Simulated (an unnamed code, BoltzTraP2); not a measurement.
**Band extrema and thermoelectric coefficients of GaN**

Aim: where do the bands of GaN have their extrema, how heavy are electrons and holes, and what Seebeck coefficient follows?

Method: DFT PBEsol, scalar-relativistic, plane waves, PAW, in the unnamed code.

The experiments to compare with:

“Momentum selectivity and anisotropy effects in the nitrogen K-edge resonant inelastic X-ray scattering from GaN” (2004, arxiv:cond-mat/0412304) quotes from earlier work for GaN, wurtzite (quoted literature value, sample not specified): band gap (experimental optical band gap (direct, Gamma)) 3.4 eV [Rounded literature optical gap quoted in passing for comparison with the calculation …].

For GaN, wurtzite (literature value used as model input), “Temperature dependent photon emission spectra of free excitons in phonon field of GaN” (2005, arxiv:cond-mat/0501724) quotes earlier work: effective mass (electron effective mass, quoted measured value) 0.2 m0 [literature value quoted in passing as well measured; method, direction and temperature …].

The database entry behind the starting cell differs from later determinations by our own check (about 0.3 % short, ideal inner coordinate), so it need not match the best structure at ambient conditions.

## (1) The structure

The structure is hexagonal, space group P6_3mc (No. 186). The conventional cell has a = 3.180 Å, b = 3.180 Å, c = 5.166 Å, α = 90.00°, β = 90.00°, γ = 120.00°. Nearest to Ga lie 4 N at 1.94 to 1.95 Å. Nearest to N lie 4 Ga at 1.94 to 1.95 Å. Farther neighbours and most contacts between anions are not listed.

## (2) A first look on a coarse mesh

A coarse mesh with broad smearing shows cheaply whether there is a gap and how far the cell is from rest. The later settings follow from it.

The input, input.yaml:

```yaml
crystal:
  lattice:
    - [3.18, 0.0, 0.0]
    - [-1.59, 2.753961, 0.0]
    - [0.0, 0.0, 5.166]
  atoms:
    - { symbol: Ga, position: [0.333333, 0.666667, 0.0] }
    - { symbol: Ga, position: [0.666667, 0.333333, 0.5] }
    - { symbol: "N", position: [0.333333, 0.666667, 0.375] }
    - { symbol: "N", position: [0.666667, 0.333333, 0.875] }
kpoints:
  mp_grid: { grid: [6, 6, 4] }
hamiltonian:
  xc: pbesol
scf:
  occupations: { method: gaussian, width: 0.05 }
output:
  forces: true
  stress: true
  eigenvalues: true
```

Launch:

```console
$ dft run input.yaml --threads 4 --pin off --max-ram 9216MiB --backend cpu --events-out ev --progress --plain --runs-dir out
```

Numbers of over 12 decimals in the logs are rounded to 6 here.

The log of the run:

```text
Warning: the atoms were moved onto the symmetric positions of the space group found under crystal.symmetry.tolerance 1.0e-5 (fractional; no operation is sought that the atoms, as they stand in a round, miss by more than twice it, and no atom is moved by as much as it), and the run uses the moved positions. Before a round's move an operation carried an atom to 3.18e-6 Å from where it should land, the largest such dist [...]
Engine: dft, aarch64-unknown-linux-gnu
Pseudopotentials: kind: paw
Pseudopotential: Ga, paw, valence charge 13, recommended cutoff 420 eV (normal), Ga.paw
Pseudopotential: N, paw, valence charge 5, recommended cutoff 420 eV (normal), N.paw
Functional definition: PBEsol
  exchange = pbesol_x
  correlation = pbesol_c
Crystal: 4 atoms, lattice volume = 45.242 Å³
Basis set: ecut = 420 eV, 881 PW (Γ), exchange–correlation on 48×48×72 points (8 copies of the dense FFT grid, shifted against one another)
Bands: 22, of which v1, the nominal top of the filled ones, is band 18 counted from 1 (17 counted from 0)
Symmetry: 12 space group operations
Space group: P63mc (ITA 186), of the structure as read, at distance tolerance 3.6e-5 Å
k-points: 21 of 144 (time reversal used)
Non-local potential: Ga, projectors of the file, l = 0: 2, l = 1: 2, l = 2: 3, l = 3: 1
Non-local potential: N, projectors of the file, l = 0: 2, l = 1: 2, l = 2: 1
PAW form: soft (Blöchl's): semilocal exchange-correlation on the pseudo side does not see the compensation charge
PAW frozen core: Ga, regenerated for the run's functional, and the local potential with it (the file was generated under x = pbe(κ = 0.804, μ = 0.219515), c = pbe(β = 0.066725))
PAW frozen core: N, regenerated for the run's functional, and the local potential with it (the file was generated under x = pbe(κ = 0.804, μ = 0.219515), c = pbe(β = 0.066725))
PAW one-centre angular grid: Ga, 590 points (default); XC on 64 Gauss nodes
PAW one-centre angular grid: N, 110 points (default); XC on 64 Gauss nodes
Initial density: superposition of atomic densities (neutral atoms: chi_scale 0, normalization atom), corrected by the library's trained network
Initial wavefunctions: pseudopotential atomic-orbital guess
Functional: x = pbesol(κ = 0.804, μ = 0.123457), c = pbesol(β = 0.046)
SCF iter   1: F=—  HF=-8245.706290 eV  |F-HF|=—  |Δ(HF+E_count)|=         —  Δρ=1.25e-2  dr2=6.84e-2  ethr=1.77e-3  ⟨swp⟩=5.1  Hψ=1850  notcnv=0
preconditioner: auto → Resta (q_TF=auto, 2.626 Å⁻¹)  ε∞=5.0  [insulator: Δε(μ)=1.813 eV  Ē_g=16.532 eV  σ=0.050 eV  W_gap=1.00  n_scr=22 (ndim 8)  ℏωp=33.1 eV  f_vac=0.008  D(μ)=0.00/eV (n_scr^D=0)  ε∞_Penn≈5.0]
SCF iter   2: F=—  HF=-8245.686913 eV  |F-HF|=—  |Δ(HF+E_count)|=   1.94e-2  Δρ=1.88e-3  dr2=1.64e-3  ethr=1.90e-4  ⟨swp⟩=2.1  Hψ=820  notcnv=0
SCF iter   3: F=—  HF=-8245.686714 eV  |F-HF|=—  |Δ(HF+E_count)|=   1.99e-4  Δρ=8.68e-4  dr2=2.51e-4  ethr=4.57e-6  ⟨swp⟩=2.1  Hψ=596  notcnv=0
SCF iter   4: F=—  HF=-8245.686734 eV  |F-HF|=—  |Δ(HF+E_count)|=   2.00e-5  Δρ=1.35e-4  dr2=9.73e-6  ethr=6.96e-7  ⟨swp⟩=2.0  Hψ=840  notcnv=0
SCF iter   5: F=—  HF=-8245.686710 eV  |F-HF|=—  |Δ(HF+E_count)|=   2.34e-5  Δρ=1.02e-4  dr2=2.84e-6  ethr=2.70e-8  ⟨swp⟩=2.0  Hψ=836  notcnv=0
SCF iter   6: F=—  HF=-8245.686711 eV  |F-HF|=—  |Δ(HF+E_count)|=   1.29e-6  Δρ=2.49e-5  dr2=1.88e-7  ethr=7.88e-9  ⟨swp⟩=2.0  Hψ=793  notcnv=0
SCF iter   7: F=-8245.686712 eV  HF=-8245.686712 eV  |F-HF|=5.51e-9  |Δ(HF+E_count)|=   1.19e-7  Δρ=3.41e-6  dr2=5.54e-9  ethr=2.78e-10  ⟨swp⟩=4.3  Hψ=1717  notcnv=0
SCF 1 converged in 7 iterations: F = -8245.686712 eV  dr2 = 5.54e-9
  greatest PAW one-centre occupation: 0.995 electrons in one spin orbital (limit 2), on the Ga atom at site 1 (counted from 0), in its partial waves of l = 2
SCF converged after 7 iterations
Free energy (F): -8245.686712 eV
Harris-Foulkes:  -8245.686712 eV  (|F-HF|=5.51e-9)
Internal energy: -8245.686712 eV  (E = F + TS)
E sigma→0 (E₀):  -8245.686712 eV
Fermi energy:    10.667776 eV
--- Per-component energies (eV) ---
  E_band       = -10.468357
  E_kinetic    = 494.030034
  E_local      = -3889.019518  (includes V_loc(G=0)·N_el)
  E_nonlocal   = 951.099146
  E_hartree    = 1787.887310
  E_xc         = -255.580710
  E_vxc        = -267.991218  (∫ρ·V_xc dr)
  E_paw        = -4152.058524  (= ΣΔE_a)
  E_vpaw       = -874.361995  (= ΣTr[D̂ρ^β])
  E_aug_tail   = 0.000042  (compensation charges beyond the density's cutoff)
  E_ewald      = -3183.826644
  E_core_change = 1.782153  (= ΣΔE_core)
  E_smearing   = -0.000000  (= −TS)
  E_closure    = -0.000000  (closes the sum)
  Σ components = -8245.686712   (vs F -8245.686712, Δ=0.00e0)
--- Forces (eV/Å), atoms counted from 1 ---
  atom   1  Ga     0.00000000    -0.00000000    -0.13323266
  atom   2  Ga     0.00000000     0.00000000    -0.13323266
  atom   3  N      0.00000000    -0.00000000     0.13323044
  atom   4  N     -0.00000000     0.00000000     0.13323044
  max |Σ_I F_I| component: 4.44e-6 eV/Å
--- Stress (GPa, compression-positive) ---
        0.333873       0.000000       0.000000
        0.000000       0.333873       0.000000
        0.000000       0.000000       2.370304
  P = ⅓ Tr σ = 1.0127 GPa (10.127 kbar)
--- Band table (eV; the first three rows and the last of 21) ---
  k-point 0: bands = [... 14 lower, 8.6403, 9.6523, 9.7141, 9.7141, 11.6205, 13.9304, 18.8608, 19.5293]
  k-point 1: bands = [... 14 lower, 8.7899, 8.7899, 9.5496, 9.5496, 12.8135, 14.0386, 18.4708, 19.2275]
  k-point 2: bands = [... 14 lower, 9.1631, 9.1631, 9.1631, 9.1631, 13.9363, 13.9363, 18.1436, 18.1436]
  k-point 20: bands = [... 14 lower, 5.4227, 5.4227, 8.1910, 8.1910, 16.1124, 16.1124, 16.9118, 16.9118]
```

It took 0.65 s on 4 threads of Arm Neoverse V2, shared host; peak memory 0.32 GiB; 2 s of CPU time.

A gap read on the k-mesh alone can miss the band edges.

This step gave:

| Property | Result |
| --- | --- |
| free energy | -8245.6867 eV |
| pressure | 1.013 GPa |
| energy per atom | -2061.4217 eV |
| volume per atom | 11.31 Å³ |
| VBM k | 0, 0, 0 |
| CBM k | 0, 0, 0 |
| gap on the ground-state mesh | 1.906 eV |
| direct gap on the ground-state mesh | 1.906 eV |

Force by atom:

```tsv
atom	x (eV/Å)	y (eV/Å)	z (eV/Å)	size
Ga1	0.000	0.000	-0.133	0.133
Ga2	0.000	0.000	-0.133	0.133
N3	0.000	0.000	0.133	0.133
N4	0.000	0.000	0.133	0.133
```

The cell starts compressed (1.0 GPa), and the mesh shows a gap of 1.91 eV.

## (3) Run at the given cell

The cell keeps its given size, so that the results do not carry the functional's error in volume. The ions relax in it.

input.yaml, the sections that differ from step 2:

```yaml
kpoints:
  mp_grid: { grid: [12, 12, 6] }
scf:
  occupations: { method: gaussian, width: 0.02 }
output:
  forces: true
  stress: true
  eigenvalues: true
  populations: true
  write_density: true
  write_potential: true
  elf: true
  volumetric_format: npy
relax:
  adjacent_minimum: "off"
  f_tol: 0.001
  max_steps: 60
# crystal, hamiltonian: as in step 2
```

The log of the run:

```text
[...]
Warning: output.stress: scf.convergence.dr2_threshold = 1e-9 eV (the default of a walk held to its f_tol) is looser than the 4e-10 eV advised for a printed stress (1e-10 eV for each atom of the cell: 4). What an SCF threshold leaves in a stress goes as its square root, and in the free energy as the threshold itself, and one threshold admits the most on a small cell: [figures from the program's tests cut] Every solve  [...]
[...]
Crystal: 4 atoms, lattice volume = 45.242 Å³
Basis set: ecut = 420 eV, 881 PW (Γ), exchange–correlation on 48×48×72 points (8 copies of the dense FFT grid, shifted against one another)
Bands: 22, of which v1, the nominal top of the filled ones, is band 18 counted from 1 (17 counted from 0)
Symmetry: 12 space group operations
[...]
k-points: 76 of 864 (time reversal used)
[...]
SCF iter   1: F=—  HF=-8245.711841 eV  |F-HF|=—  |Δ(HF+E_count)|=         —  Δρ=1.27e-2  dr2=7.05e-2  ethr=1.77e-3  ⟨swp⟩=5.3  Hψ=6983  notcnv=0
[...]
SCF iter   7: F=-8245.691726 eV  HF=-8245.691726 eV  |F-HF|=5.26e-9  |Δ(HF+E_count)|=   1.07e-7  Δρ=3.13e-6  dr2=4.65e-9  ethr=2.78e-10  ⟨swp⟩=7.0  Hψ=9436  notcnv=0
SCF 1 converged in 7 iterations: F = -8245.691726 eV  dr2 = 4.65e-9
[...]
relax step   1: F+E_penalty+E_count = -8245.69172583 eV  Δ(F+E_penalty+E_count) = +0.000e0 eV  max|allowed force component| = 1.330e-1 eV/Å  Δτ_max = 0.0000 Å  (7 SCF iters, dr2 threshold 1.00e-7 eV, accepted)
[...]
iter 1 solved again at ethr=6.13e-8 eV; its pass at ethr=3.10e-3 eV (dr2=2.21e-5 eV) is discarded
[...]
SCF iter   3: F=-8245.692449 eV  HF=-8245.692449 eV  |F-HF|=1.48e-8  |Δ(HF+E_count)|=   1.34e-6  Δρ=1.93e-5  dr2=1.40e-7  ethr=3.07e-9  ⟨swp⟩=6.0  Hψ=11682  notcnv=0
SCF 2 converged in 3 iterations: F = -8245.692449 eV  dr2 = 1.40e-7
relax step   2: F+E_penalty+E_count = -8245.69244859 eV  Δ(F+E_penalty+E_count) = -7.228e-4 eV  max|allowed force component| = 9.277e-2 eV/Å  Δτ_max = 0.0016 Å  (3 SCF iters, dr2 threshold 1.11e-6 eV, accepted)
SCF iter   1: F=—  HF=-8245.693202 eV  |F-HF|=—  |Δ(HF+E_count)|=         —  Δρ=7.61e-4  dr2=1.22e-4  ethr=3.34e-6  ⟨swp⟩=2.9  Hψ=4710  notcnv=0
[...]
SCF iter   4: F=-8245.693153 eV  HF=-8245.693153 eV  |F-HF|=7.45e-8  |Δ(HF+E_count)|=   2.46e-8  Δρ=1.27e-5  dr2=4.67e-8  ethr=1.49e-9  ⟨swp⟩=8.9  Hψ=12480  notcnv=0
SCF 3 converged in 4 iterations: F = -8245.693153 eV  dr2 = 4.67e-8
relax step   3: F+E_penalty+E_count = -8245.69315250 eV  Δ(F+E_penalty+E_count) = -7.039e-4 eV  max|allowed force component| = 2.787e-3 eV/Å  Δτ_max = 0.0037 Å  (4 SCF iters, dr2 threshold 5.38e-7 eV, accepted)
[...]
relax step   4: F+E_penalty+E_count = -8245.69315255 eV  Δ(F+E_penalty+E_count) = -5.156e-8 eV  max|allowed force component| = 2.765e-3 eV/Å  Δτ_max = 0.0000 Å  (5 SCF iters, accepted)
SCF iter   1: F=—  HF=-8245.693169 eV  |F-HF|=—  |Δ(HF+E_count)|=         —  Δρ=2.65e-5  dr2=1.45e-7  ethr=4.07e-9  ⟨swp⟩=2.0  Hψ=4256  notcnv=0
[...]
SCF iter   4: F=-8245.693153 eV  HF=-8245.693153 eV  |F-HF|=1.20e-10  |Δ(HF+E_count)|=  7.82e-11  Δρ=6.69e-7  dr2=1.81e-10  ethr=2.78e-12  ⟨swp⟩=6.0  Hψ=7919  notcnv=0
SCF 5 converged in 4 iterations: F = -8245.693153 eV  dr2 = 1.81e-10
relax step   5: F+E_penalty+E_count = -8245.69315319 eV  Δ(F+E_penalty+E_count) = -6.334e-7 eV  max|allowed force component| = 2.977e-4 eV/Å  Δτ_max = 0.0001 Å  (4 SCF iters, accepted)
SCF converged after 4 iterations
Free energy (F): -8245.693153 eV
[...]
Internal energy: -8245.693153 eV  (E = F + TS)
E sigma→0 (E₀):  -8245.693153 eV
Fermi energy:    10.660906 eV
[...]
--- Forces (eV/Å), atoms counted from 1 ---
  atom   1  Ga    -0.00000000    -0.00000000     0.00029800
  atom   2  Ga     0.00000000     0.00000000     0.00029800
  atom   3  N      0.00000000    -0.00000000    -0.00029742
  atom   4  N     -0.00000000     0.00000000    -0.00029742
  max |Σ_I F_I| component: 1.15e-6 eV/Å
--- Stress (GPa, compression-positive) ---
        0.744899       0.000000       0.000000
        0.000000       0.744899      -0.000000
        0.000000       0.000000       1.595328
  P = ⅓ Tr σ = 1.0284 GPa (10.284 kbar)
--- Band table (eV; the first three rows and the last of 76) ---
  k-point 0: bands = [... 14 lower, 8.6378, 9.6742, 9.7003, 9.7003, 11.6214, 13.9109, 18.8656, 19.5272]
  k-point 1: bands = [... 14 lower, 8.7057, 8.8576, 9.6260, 9.6260, 12.3045, 13.9683, 18.6703, 19.5581]
  k-point 2: bands = [... 14 lower, 8.8930, 8.8930, 9.4244, 9.4244, 13.2950, 14.0667, 18.2630, 18.6894]
  k-point 75: bands = [... 14 lower, 5.4031, 5.4031, 8.2104, 8.2104, 16.0993, 16.0993, 16.9351, 16.9351]
--- Relaxed structure (5 steps of the walk, 5 accepted, 0 SCFs on fresh bases) ---
  F+E_penalty+E_count = -8245.69315319 eV   max|allowed force component| = 2.977e-4 eV/Å
  atoms:
    - { symbol: Ga, position: [0.333333, 0.666667, -0.0010513] }
    - { symbol: Ga, position: [0.666667, 0.333333, 0.498949] }
    - { symbol: N, position: [0.333333, 0.666667, 0.376051] }
    - { symbol: N, position: [0.666667, 0.333333, 0.876051] }
--- Löwdin populations: 4 sites ---
  site symbol       q [e]
     0     Ga     12.2508
     1     Ga     12.2508
     2      N      5.7119
     3      N      5.7119
  spilling = 0.002075 (of n_electrons = 36.000000)
```

Wall time 8 s (4 threads); peak memory 0.42 GiB; 30 s of CPU time.

Step by step:

```tsv
step	energy less that of the first step (eV)	largest force component (eV/Å)
1	0.0000	0.1330
2	-0.0007	0.0928
3	-0.0014	0.0028
4	-0.0014	0.0028
5	-0.0014	0.0003
```

The run keeps the 12 symmetry operations that it works with, so distortions that break them were not tested.

Final coordinates:

```xyz
4
Lattice="3.1800 0.0000 0.0000 -1.5900 2.7540 0.0000 0.0000 0.0000 5.1660" Properties=species:S:1:pos:R:3 pbc="T T T"
Ga    0.0000    1.8360   -0.0054
Ga    1.5900    0.9180    2.5776
N     0.0000    1.8360    1.9427
N     1.5900    0.9180    4.5257
```

This step gave:

- free energy: -8245.6932 eV
- pressure: 1.028 GPa
- energy per atom: -2061.4233 eV
- gap on the ground-state mesh: 1.921 eV
- direct gap on the ground-state mesh: 1.921 eV

ELF in the ac plane at fractional y = 0.333, with atoms of Ga and N within 0.2 Å of it. It is the smooth field of the valence electrons, not physical close to the nuclei.

Ten even steps from '0' (0.00) to '9' (0.83):
```
4222236899889997
5222247997436998
5322247995104898
6311257996225898
5211247998778997
4211136899999986
2100124689999875
1000012455665543
1100012223333222
1111112222112222
2222222220000122
2344332210000022
3455533210120012
4677653210000022
5777753210000123
5777764322111223
6777764322222224
5666654322222223
4555543211111123
2344432110000011
1233221100000001
1122211100000011
1122211122222211
2222222345555432
2222223578888764
3222234799999985
```
Columns run along a (3.2 Å), rows up along c (5.2 Å). Atoms in or near the plane, at fractional coordinates: Ga at (0.67, 0.50), N at (0.67, 0.88).

Valence density in the ac plane at fractional y = 0.333, with atoms of Ga and N within 0.2 Å of it. It is the smooth field of the valence electrons, not physical close to the nuclei.

Ten steps, logarithmic in the rise over the least value, from '_' (0 e/Å³) to '@' (45 e/Å³):
```
................::--------::::..
....____......::--========--::..
..________....::--========--::..
..__________..::--========--::..
____________....::--======--::..
______________..::::------::....
______________....::::::::....__
________________......::....____
________________......::....____
______________....::----::::..__
______________..::==****++--....
____________..::==**%%@@##==::..
..__________..::==##@@@@%%++::..
..............::==**%%@@##==::..
................::==****++--::..
..................::----::::....
..............__..............__
____......______________________
________________________________
________________________________
________________________________
________________________________
________________________________
________________________________
____......____................__
..................::::::::::....
```
Columns run along a (3.2 Å), rows up along c (5.2 Å). Atoms in or near the plane, at fractional coordinates: Ga at (0.67, 0.50), N at (0.67, 0.88).

Electrostatic potential energy in the ac plane at fractional y = 0.333, with atoms of Ga and N within 0.2 Å of it. With pseudopotentials it is smooth inside the atoms' cores, unlike the true potential.

Values in eV, 22 rows by 16 columns, each cell a mean:
```
  7   3   1   0   2   5   7   7  -4 -21 -32 -33 -26  -9   5   8
  8   6   5   4   5   7   8   3 -17 -38 -39 -39 -39 -25  -2   8
 10   9   8   8   9  10  10   2 -20 -39 -39 -39 -39 -28  -3   9
 11  11  11  11  11  11  11   6 -12 -32 -39 -39 -35 -19   2  10
 12  12  12  12  12  13  12  10   2 -11 -22 -23 -16  -2   9  12
 13  13  13  13  13  13  12  11   9   5   2   1   4   8  10  12
 12  13  13  13  13  12  11   9   6   3   1   1   2   5   8  11
 10  12  13  13  12  11   9   4  -2  -6  -9  -9  -7  -4   2   8
  9  11  12  12  12  10   5  -3  -9 -12 -12 -12 -12 -11  -6   3
  7  10  12  12  11   8   2  -8 -12 -12 -11 -11 -12 -12 -10  -2
  6  10  12  12  11   8   0 -10 -12 -11 -10 -10 -11 -12 -11  -4
  7  10  11  11  10   8   1  -8 -12 -12 -11 -11 -12 -12 -10  -2
  8  10  11  11  10   9   5  -4 -10 -12 -12 -12 -12 -11  -7   2
 10  11  11  11  11  10   8   3  -4  -8 -10 -10  -9  -6   1   7
 11  12  12  12  12  12  11   8   5   1  -1  -2   0   4   8  10
 12  13  12  12  12  12  12  11  10   8   7   7   8   9  11  12
 13  13  12  12  12  13  13  12  12  11  11  11  11  12  12  13
 12  11  11  11  11  12  12  12  13  13  13  13  13  13  13  12
 10   9   8   8   9  10  11  12  13  13  13  13  13  13  12  11
  9   6   5   4   5   7  10  11  12  13  13  13  13  13  12  10
  7   4   1   1   2   5   8  10  11  11  11  11  11  11  11   9
  6   2  -1  -1   1   4   7   9   9   3  -3  -3   1   8  10   9
```
Columns run along a (3.2 Å; values clipped at the 3rd and 97th percentile), rows up along c (5.2 Å). Atoms in or near the plane, at fractional coordinates: Ga at (0.67, 0.50), N at (0.67, 0.88).

[end of part 1 of 3]

[Launcher and loader lines and one remark on files are left out of these logs.]

[Logs are printed without paths, hosts, clocks, repeated set-up lines and the standing remarks that a program may print on its own settings, such as how far it seeks lower states.]

[Hosts, paths, dates, database ids (printed as entryN), source tags and the programs' standing remarks are cut or masked in the printed files.]
